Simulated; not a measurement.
GeS (Pnma): how ε∞ follows the gap

The empty bands of GeS (Pnma) are shifted up rigidly by Δ, and ε∞ along x is computed for each shift. x, y and z are the Cartesian axes of the input cell.

It takes space group Pnma (No. 62, orthorhombic). Conventional cell: a = 10.481 Å, b = 3.646 Å, c = 4.299 Å, α = 90.00°, β = 90.00°, γ = 90.00°. Ge on site c is surrounded by 3 S at 2.44 to 2.45 Å. S on site c is surrounded by 3 Ge at 2.44 to 2.45 Å.

Method: PBEsol, independent particles, k-mesh 2×6×6 with interpolation inside its cells, Gaussian parameter 0.1 eV.

Launch of the response step: `dft run input.yaml --threads 4 --pin off --max-ram 8192MiB --backend cpu --events-out ev --progress --plain --runs-dir out`. The series took 11.9 min in all, on 4 threads of Intel(R) Xeon(R) Processor @ 2.50GHz (Skylake/Cascade Lake), with other jobs on the host.

| Δ (eV) | ε∞ along x |
| --- | --- |
| 0.00 | 15.263 |
| 0.40 | 13.691 |
| 0.80 | 12.470 |
| 1.20 | ? |
| 1.60 | 10.675 |
| 2.00 | 9.990 |

With one effective transition at E₀ and fixed dipole strength, ε∞ − 1 = A/(E₀ + Δ), so 1/(ε∞ − 1) is linear in Δ.

Working, on the rows shown:

| x = Δ (eV) | y = 1/(ε∞ − 1) |
| --- | --- |
| 0 | 0.0701115 |
| 0.4 | 0.078796 |
| 0.8 | 0.087184 |
| 1.6 | 0.103359 |
| 2 | 0.111235 |

Means: x̄ = 0.96, ȳ = 0.090137. Σ(x − x̄)(y − ȳ) = 0.05645, Σ(x − x̄)² = 2.752. Slope = 0.05645 / 2.752 = 0.02051; intercept = ȳ − slope · x̄ = 0.070445. Turned back into ε∞ along x, the line misses the rows shown by at most 0.067.

Task: Fill in the last column of the withheld row.

Result: At x = 1.2 the line gives y = 0.09506, that is 11.520. The run gave 11.487, so the interpolation is off by 0.033, 0.6 % of the range in the table.

Refitted with all rows, the slope is 0.02053 and the intercept 0.070473. These give E₀ = intercept/slope = 3.4 eV, far above the least direct gap of 1.05 eV: most of the screening comes from transitions well over the edge. Over the first step ε∞ falls by 26 % per eV. Excitons are left out and so are local fields; PBEsol gaps are as a rule too small. Spin-orbit coupling is left out.
